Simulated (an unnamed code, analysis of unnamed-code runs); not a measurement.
# Can an added hole hop between O atoms in GdClO (P4/nmm)?

Aim: the energy barrier that a trapped hole meets when it moves from one O atom to another one nearby in GdClO (P4/nmm). The model is a cell of 48 host atoms.

Main program and level: unnamed code; plane-wave PAW DFT, PBEsol+U; relaxation of all atoms of a supercell at fixed charge in a uniform background; PAW set soft_1.

Report form: the programs' logs are mostly left out.

In doubt: warnings of the run leave room for a lower electronic state (unnamed code), so energies may not be the lowest and differences between runs may mislead.

## Step 1: The starting structure

The cell holds 48 atoms: 16 Gd, 16 Cl and 16 O. Its edges and angles: a = 7.857 Å, b = 7.857 Å, c = 13.261 Å, α = 90.0°, β = 90.0°, γ = 90.0°. It derives from GdClO (space group P4/nmm). Nearest the centre at fractional (0.250, 0.500, 0.500): Gd20 at 1.15 Å, O12 at 1.96 Å, O24 at 1.96 Å, O23 at 1.96 Å, O47 at 1.96 Å, Cl15 at 2.48 Å, Gd1 at 3.01 Å, Gd25 at 3.01 Å.

Hubbard terms: Gd f 6.0 eV, O p 5.0 eV. They were chosen, not fitted, to curb self-interaction in the shells named, the trial site's among them. The two sites are O47 and O23. The cell's shortest repeat is 7.9 Å. The host's moments were started antiferromagnetic in the unit cell, high spin.

## Step 2: The cell without the carrier

The neutral cell is relaxed first, from small random displacements, so that bond lengths and moments with the carrier can be set beside those of a relaxed cell without it.

neutral.relax/input.yaml

```yaml
crystal:
  lattice:
    - [7.85696959, 0.0, 0.0]
    - [0.0, 7.85696959, 0.0]
    - [0.0, 0.0, 13.26117039]
  atoms:
    - { symbol: Gd, position: [0.0, 0.25, 0.413435], spin: 7.0 }
    - { symbol: Gd, position: [0.25, 0.0, 0.086565], spin: -7.0 }
    - { symbol: Cl, position: [0.25, 0.0, 0.313214] }
    - { symbol: Cl, position: [0.0, 0.25, 0.186786] }
    - { symbol: O, position: [0.0, 0.0, 0.0] }
    - { symbol: O, position: [0.25, 0.25, 0.0] }
    - { symbol: Gd, position: [0.0, 0.25, 0.913435], spin: 7.0 }
    - { symbol: Gd, position: [0.25, 0.0, 0.586565], spin: -7.0 }
[... 36 atom lines left out ...]
    - { symbol: Cl, position: [0.75, 0.5, 0.813214] }
    - { symbol: Cl, position: [0.5, 0.75, 0.686786] }
    - { symbol: O, position: [0.5, 0.5, 0.5] }
    - { symbol: O, position: [0.75, 0.75, 0.5] }
basis:
  ecutwfc: 420
  xc_grid: 2
hamiltonian:
  xc: pbesol
  hubbard:
    sites: [{ species: Gd, l: f, u_eff: 6.0 }, { species: O, l: p, u_eff: 5.0 }]
    projectors: ortho-atomic
  pseudopotentials: { kind: paw, paw: { folder: soft_1 }, xc_functional: pbe }
kpoints:
  mp_grid: { grid: [1, 1, 1] }
magnetization:
  spin_polarized: true
  initial_magnetization: 0
  spin_locking: { lock_magnetization: hard }
scf:
  occupations: { method: fermi_dirac, width: 0.01 }
  max_iter: 120
  lower_state_search: "off"
output:
  forces: true
relax:
  f_tol: 0.02
  max_steps: 70
  random_displacement: { amplitude: 0.04, seed: 981 }
checkpoint:
  write: "../neutral.relax.run"
  compress: false
  write_wavefunctions: true
  write_every: 100000
```

Command:

```console
$ dft run input.yaml --threads 8 --pin off --max-ram 17899MiB --backend cpu --events-out ev --progress --plain --runs-dir out
```

It took 52 s on 8 threads of Arm Neoverse V1, shared host; peak memory 1.9 GiB.

The largest displacement from an ideal site is 0.015 Å.

## Step 3: The hole on the first site

The nearest neighbour or neighbours of the site start displaced and the site's starting moment is changed by the carrier's spin, since a carrier doesn't trap itself in the undistorted lattice.

A.relax/input.yaml

```yaml
crystal:
  lattice:
    - [7.85696959, 0.0, 0.0]
    - [0.0, 7.85696959, 0.0]
    - [0.0, 0.0, 13.26117039]
  atoms:
    - { symbol: Gd, position: [-0.000482, 0.249617, 0.413006], spin: 7.0 }
    - { symbol: Gd, position: [0.249322, -0.000286, 0.087618], spin: -7.0 }
    - { symbol: Cl, position: [0.249754, -0.000424, 0.312413] }
    - { symbol: Cl, position: [-0.000562, 0.249328, 0.188248] }
    - { symbol: O, position: [-0.00061, -0.000318, 0.000204] }
    - { symbol: O, position: [0.249398, 0.249695, 0.000301] }
    - { symbol: Gd, position: [-0.000626, 0.249766, 0.912976], spin: 7.0 }
    - { symbol: Gd, position: [0.249469, -0.000443, 0.587638], spin: -7.0 }
[... 36 atom lines left out ...]
    - { symbol: Cl, position: [0.749835, 0.499609, 0.812421] }
    - { symbol: Cl, position: [0.499525, 0.749225, 0.688234] }
    - { symbol: O, position: [0.499523, 0.49957, 0.500205], spin: 1.0 }
    - { symbol: O, position: [0.749532, 0.749558, 0.50033] }
total_charge: 1
basis:
  ecutwfc: 420
  xc_grid: 2
hamiltonian:
  xc: pbesol
  hubbard:
    sites: [{ species: Gd, l: f, u_eff: 6.0 }, { species: O, l: p, u_eff: 5.0 }]
    projectors: ortho-atomic
  pseudopotentials: { kind: paw, paw: { folder: soft_1 }, xc_functional: pbe }
kpoints:
  mp_grid: { grid: [1, 1, 1] }
magnetization:
  spin_polarized: true
  initial_magnetization: 1
  spin_locking: { lock_magnetization: hard }
scf:
  occupations: { method: fermi_dirac, width: 0.01 }
  max_iter: 120
  lower_state_search: "off"
output:
  forces: true
relax:
  f_tol: 0.015
  max_steps: 70
  escape_saddle: false
checkpoint:
  write: "../A.relax.run"
  compress: false
  write_wavefunctions: true
  write_every: 100000
```

It took 1.7 min on 8 threads; peak memory 1.9 GiB; 13 min of CPU time.

Step by step:

```csv
step,energy less that of the first step (eV),largest force component (eV/Å)
1,0.0000,1.6188
2,-0.0712,1.3749
3,-0.4398,0.3047
4,-0.4539,0.0680
5,-0.4566,0.0442
6,-0.4592,0.0222
7,-0.4614,0.0439
8,-0.4628,0.0330
9,-0.4630,0.0282
10,-0.4633,0.0099
11,-0.4633,0.0101
```

The atoms that moved most (Å):

```csv
atom,dx,dy,dz,length
O47,0.001,0.000,-0.173,0.173
Gd44,-0.110,0.000,0.012,0.111
Gd20,0.108,0.001,0.012,0.109
Cl34,0.000,0.104,-0.029,0.108
Cl46,0.000,-0.103,-0.029,0.107
Gd25,0.000,0.079,0.009,0.080
Gd37,-0.001,-0.078,0.009,0.079
O23,-0.001,0.000,0.077,0.077
```

The moves above count from the input, in which the site's nearest neighbours were already displaced; the distances below compare with the cell without the carrier.

Distances from O47 without and with the hole:

```csv
atom,without (Å),with (Å)
Gd25,2.28,2.32
Gd37,2.28,2.32
Gd20,2.28,2.49
Gd44,2.28,2.49
O48,2.78,2.72
O12,2.78,2.72
O36,2.78,2.72
O24,2.78,2.72
```

The largest changes of the moments are 0.74 μB on O47, 0.04 μB on O12 and 0.04 μB on O48. The largest part sits on the chosen site.

## Step 4: The hole on the second site

The same start is made on the second site, to get the end of the hop.

B.relax/input.yaml

```yaml
crystal:
  lattice:
    - [7.85696959, 0.0, 0.0]
    - [0.0, 7.85696959, 0.0]
    - [0.0, 0.0, 13.26117039]
  atoms:
    - { symbol: Gd, position: [-0.000482, 0.227599, 0.40539], spin: 7.0 }
    - { symbol: Gd, position: [0.249322, -0.000286, 0.087618], spin: -7.0 }
[... 9 atom lines left out ...]
    - { symbol: O, position: [0.249516, 0.249561, 0.500301] }
[... 2 atom lines left out ...]
    - { symbol: Cl, position: [0.249146, 0.499647, 0.312385] }
[... 4 atom lines left out ...]
    - { symbol: Gd, position: [0.271628, 0.499568, 0.595237], spin: -7.0 }
[... 2 atom lines left out ...]
    - { symbol: O, position: [-0.000461, 0.499575, 0.500409], spin: 1.0 }
    - { symbol: O, position: [0.249542, 0.749571, 0.50031] }
[... 22 atom lines left out ...]
    - { symbol: O, position: [0.499523, 0.49957, 0.500205] }
    - { symbol: O, position: [0.749532, 0.749558, 0.50033] }
total_charge: 1
basis:
  ecutwfc: 420
  xc_grid: 2
hamiltonian:
  xc: pbesol
  hubbard:
    sites: [{ species: Gd, l: f, u_eff: 6.0 }, { species: O, l: p, u_eff: 5.0 }]
    projectors: ortho-atomic
  pseudopotentials: { kind: paw, paw: { folder: soft_1 }, xc_functional: pbe }
kpoints:
  mp_grid: { grid: [1, 1, 1] }
magnetization:
  spin_polarized: true
  initial_magnetization: 1
  spin_locking: { lock_magnetization: hard }
scf:
  occupations: { method: fermi_dirac, width: 0.01 }
  max_iter: 120
  lower_state_search: "off"
output:
  forces: true
relax:
  f_tol: 0.015
  max_steps: 70
  escape_saddle: false
checkpoint:
  write: "../B.relax.run"
  compress: false
  write_wavefunctions: true
  write_every: 100000
```

The job ended after 1.7 min (8 threads; peak memory 1.9 GiB).

Distances from O23 without and with the hole:

```csv
atom,without (Å),with (Å)
Gd44,2.28,2.49
Gd20,2.28,2.49
Gd13,2.28,2.32
Gd1,2.28,2.32
O12,2.78,2.72
O48,2.78,2.72
O24,2.78,2.72
O36,2.78,2.72
```

The largest changes of the moments are 0.74 μB on O23, 0.04 μB on O48 and 0.04 μB on O12. The largest part sits on the chosen site.

## Step 5: Points on the line between the two structures

All atoms move on the straight line between the two relaxed structures, 5.78 amu^1/2 Å long in mass-weighted terms. Each point starts from the state of the point before, once from either end, so that both localised states can be followed; the midpoint is also started with the carrier shared.

A.x0500/input.yaml

```yaml
crystal:
  lattice:
    - [7.85696959, 0.0, 0.0]
    - [0.0, 7.85696959, 0.0]
    - [0.0, 0.0, 13.26117039]
  atoms:
    - { symbol: Gd, position: [-0.000538, 0.245614, 0.409954], spin: 7.0 }
    - { symbol: Gd, position: [0.249455, -0.000368, 0.08693], spin: -7.0 }
[... 9 atom lines left out ...]
    - { symbol: O, position: [0.249492, 0.255965, 0.500924] }
[... 2 atom lines left out ...]
    - { symbol: Cl, position: [0.249444, 0.499665, 0.314369] }
[... 4 atom lines left out ...]
    - { symbol: Gd, position: [0.249443, 0.49967, 0.596165], spin: -7.0 }
[... 2 atom lines left out ...]
    - { symbol: O, position: [-0.000531, 0.499625, 0.496713] }
    - { symbol: O, position: [0.249473, 0.74337, 0.50094] }
[... 22 atom lines left out ...]
    - { symbol: O, position: [0.499526, 0.499625, 0.496716], spin: 1.0 }
    - { symbol: O, position: [0.749468, 0.74331, 0.500918] }
total_charge: 1
basis:
  ecutwfc: 420
  xc_grid: 2
hamiltonian:
  xc: pbesol
  hubbard:
    sites: [{ species: Gd, l: f, u_eff: 6.0 }, { species: O, l: p, u_eff: 5.0 }]
    projectors: ortho-atomic
  pseudopotentials: { kind: paw, paw: { folder: soft_1 }, xc_functional: pbe }
kpoints:
  mp_grid: { grid: [1, 1, 1] }
magnetization:
  spin_polarized: true
  initial_magnetization: 1
  spin_locking: { lock_magnetization: hard }
scf:
  occupations: { method: fermi_dirac, width: 0.01 }
  max_iter: 120
  lower_state_search: "off"
output:
  forces: true
  eigenvalues: true
  eigenstates: { localisation: true }
  write_density: true
  write_potential: true
  volumetric_format: npy
checkpoint:
  read: "../A.x0375.run"
  write: "../A.x0500.run"
  compress: false
  write_wavefunctions: true
  write_every: 100000
```

Wall time 17 s (8 threads); peak memory 1.8 GiB.

From eigenstates.tsv, first k-point; energies on the run's zero. The participation number counts the atoms that a state is spread over, of 48; bands count from 0.

```csv
spin,band,energy (eV),occupation,participation,largest share on,share
down,241,8.510,1.00,27.2,Cl15,0.06
down,242,8.589,1.00,15.6,O23,0.20
down,243,8.602,1.00,11.2,O23,0.22
down,244,8.681,1.00,11.5,O23,0.25
down,245,8.836,1.00,20.7,O23,0.13
down,246,8.876,1.00,30.9,O23,0.05
down,247,9.167,0.00,5.7,O47,0.39
down,248,13.634,0.00,29.9,Gd25,0.07
down,249,14.133,0.00,11.7,Gd8,0.15
down,250,14.140,0.00,12.0,Gd8,0.13
down,251,14.327,0.00,21.8,Gd25,0.10
up,242,8.478,1.00,28.9,Cl21,0.05
up,243,8.582,1.00,8.3,O23,0.31
up,244,8.582,1.00,11.5,O23,0.25
up,245,8.588,1.00,10.3,O23,0.24
up,246,8.860,1.00,28.0,O23,0.07
up,247,8.865,1.00,29.2,Cl28,0.05
up,248,13.614,0.00,24.4,Gd20,0.09
up,249,14.196,0.00,15.2,Gd25,0.12
up,250,14.248,0.00,12.5,Gd25,0.13
up,251,14.296,0.00,22.0,Gd20,0.10
up,252,14.308,0.00,8.2,Gd20,0.22
```

Under PBEsol+U (5, 6 eV) at the zone centre alone, the highest filled state is spin down, spread over 31 of 48 atoms, and the lowest empty one, 0.29 eV above it, is spin down, spread over 6 of 48 atoms.

Spin density in the ac plane at fractional y = 0.500, through the centre, with atoms of Gd and Cl and O within 0.45 Å of it.

Ten even steps from '0' (-13 e/Å³) to '9' (1 e/Å³), each cell a mean:
```
9999999999999999999999
9999999999999999999999
9999999999999999999999
9999999999999999999999
9999999999999999999999
9999999999999999999999
9999999999999999999999
9999999999999999999999
9999877999999998779999
9999602899999996028999
9999867999999998679999
9999999999999999999999
9999999999999999999999
9999999999999999999999
9999999999999999999999
9999999999999999999999
9999999999999999999999
9999999999999999999999
9999999999999999999999
9999999999999999999999
9999988999999999889999
9999603899999996038999
9999756899999997568999
9999999999999999999999
```
Columns run along a (7.9 Å), rows up along c (13.3 Å). Atoms in or near the plane, at fractional coordinates: Gd at (0.25, 0.09), Cl at (0.25, 0.31), O at (0.00, 0.00), Gd at (0.25, 0.60), Cl at (0.25, 0.81), O at (0.00, 0.50), Gd at (0.75, 0.09), Cl at (0.75, 0.31), O at (0.50, 0.00), Gd at (0.75, 0.60), Cl at (0.75, 0.81), O at (0.50, 0.50).

Valence density in the ac plane at fractional y = 0.500, through the centre, with atoms of Gd and Cl and O within 0.45 Å of it. It is the smooth field of the valence electrons, not physical close to the nuclei.

Values in units of 1e0 e/Å³, 13 rows by 16 columns, each cell a mean:
```
2.4 0.8 0.1 0.1 0.1 0.1 0.4 1.7 2.4 0.8 0.1 0.1 0.1 0.1 0.4 1.7
0.1 0.1 0.4 0.8 0.9 0.6 0.2 0.1 0.1 0.1 0.4 0.8 0.9 0.6 0.2 0.1
0.0 0.2 0.9 1.5 1.3 1.2 0.3 0.1 0.0 0.2 0.9 1.5 1.3 1.3 0.3 0.1
0.0 0.1 0.2 0.4 0.5 0.3 0.1 0.0 0.0 0.1 0.2 0.4 0.5 0.3 0.1 0.0
0.1 0.1 0.8 3.5 4.6 1.6 0.2 0.1 0.1 0.1 0.8 3.5 4.6 1.6 0.2 0.1
0.7 0.4 1.4 6.4 8.6 2.8 0.4 0.6 0.7 0.4 1.4 6.5 8.6 2.8 0.4 0.6
5.3 1.5 0.2 0.2 0.2 0.2 0.6 3.6 5.3 1.4 0.2 0.2 0.2 0.2 0.7 3.8
0.4 0.2 0.1 0.2 0.2 0.2 0.2 0.3 0.4 0.2 0.1 0.2 0.2 0.2 0.2 0.4
0.0 0.2 0.8 1.4 1.2 1.1 0.3 0.1 0.0 0.2 0.8 1.4 1.2 1.1 0.3 0.1
0.0 0.1 0.5 1.0 1.1 0.7 0.2 0.0 0.0 0.1 0.5 1.0 1.1 0.7 0.2 0.0
0.0 0.0 0.1 0.4 0.5 0.2 0.1 0.0 0.0 0.0 0.1 0.4 0.5 0.2 0.1 0.0
0.1 0.2 1.5 7.1 9.5 3.1 0.3 0.1 0.1 0.2 1.5 7.1 9.5 3.1 0.3 0.1
3.9 1.2 0.7 2.7 3.6 1.3 0.7 2.9 3.9 1.2 0.7 2.7 3.6 1.3 0.7 2.9
```
Columns run along a (7.9 Å), rows up along c (13.3 Å). Atoms in or near the plane, at fractional coordinates: Gd at (0.25, 0.09), Cl at (0.25, 0.31), O at (0.00, 0.00), Gd at (0.25, 0.60), Cl at (0.25, 0.81), O at (0.00, 0.50), Gd at (0.75, 0.09), Cl at (0.75, 0.31), O at (0.50, 0.00), Gd at (0.75, 0.60), Cl at (0.75, 0.81), O at (0.50, 0.50).

Electrostatic potential energy in the ac plane at fractional y = 0.500, through the centre, with atoms of Gd and Cl and O within 0.45 Å of it. With pseudopotentials it is smooth inside the atoms' cores, unlike the true potential.

Ten even steps from '0' (-40 eV) to '9' (15 eV), each cell a mean:
```
3599999998435999999984
9999999999999999999999
9999888999999998889999
9997322589999973225899
9996211389999962113899
9998544799999985447999
9999988999999999889999
9998767889999987678899
9985211378999852113789
9973000158999730001589
8885211378878852113798
1488767886213887678972
2599999997324899999973
9999999999989999999999
9999878999999998789999
9997322589999973225899
9996211389999962113899
9998644799999986447999
9999999999999999999999
9998877899999988778999
9986322479999863224799
9973000158999730001589
7885100368778851003687
1488655786214886557862
```
Columns run along a (7.9 Å; values clipped at the 3rd and 97th percentile), rows up along c (13.3 Å). Atoms in or near the plane, at fractional coordinates: Gd at (0.25, 0.09), Cl at (0.25, 0.31), O at (0.00, 0.00), Gd at (0.25, 0.60), Cl at (0.25, 0.81), O at (0.00, 0.50), Gd at (0.75, 0.09), Cl at (0.75, 0.31), O at (0.50, 0.00), Gd at (0.75, 0.60), Cl at (0.75, 0.81), O at (0.50, 0.50).

Free energies from the first end:

```csv
started from,fraction,energy (eV),moment change on O47 (μB),on O23 (μB)
first site,0,0.000,0.74,0.00
first site,0.125,0.022,0.71,0.00
first site,0.25,0.086,0.67,0.00
first site,0.375,0.184,0.61,0.00
first site,0.5,0.302,0.46,0.01
first site,0.625,0.184,0.00,0.61
second site,0.875,0.022,0.00,0.71
second site,0.75,0.086,0.00,0.67
second site,0.625,0.184,0.00,0.61
second site,0.5,0.302,0.01,0.46
second site,0.375,0.184,0.61,0.00
shared,0.5,0.315,0.17,0.17
second site,1,0.000,0.00,0.74
```

## Step 6: Summary of results

- barrier forward: 0.30 eV
- barrier backward: 0.30 eV
- distance of the two sites without the carrier: 3.93 Å
- carrier at the midpoint: on one site

In words: On this line the hole must cross 0.30 eV to hop 3.93 Å; both ends have the same energy within 0.005 eV. At the midpoint the lowest state found keeps the carrier on one site. With an assumed attempt frequency of 1e13 per second the rate at 300 K would be 8e+07 per second for this barrier, if every crossing succeeded. A straight line need not be the lowest path, so the true barrier at this U can be lower, or higher if the ends can still break their symmetry. The second site lies about half a repeat away: the first meets it and its image at 3.93 and 3.93 Å, so the cell models a chain, and nothing is concluded on the coupling of a single pair. A shorter hop, 2.78 Å to O24, was not computed. No run compares the localised hole with one spread in the band, so its binding is unknown and the barrier may exceed it. The magnetic order was assumed and need not be the ground state. The total moment is locked, so a carrier of the other spin direction was not tried. The program's search for lower electronic states was switched off in all runs, so that each state is followed; none is shown to be the lowest at its structure. No image-charge correction is applied; it nearly cancels along the line while the charge stays localised. What this leaves open: sampling at the zone centre alone can move energies of charged and open-shell states by tenths of an eV or more in cells of this size; the images are only 7.9 Å apart; gap and trapping depend on the U chosen (Gd f 6.0 eV, O p 5.0 eV); spin–orbit coupling, which can matter with heavy atoms, is left out.

[Logs are printed without paths, hosts, clocks, repeated set-up lines and the standing remarks that a program may print on its own settings, such as how far it seeks lower states.]

[Hosts, paths, dates, database ids (printed as entryN), source tags and the programs' standing remarks are cut or masked in the printed files.]
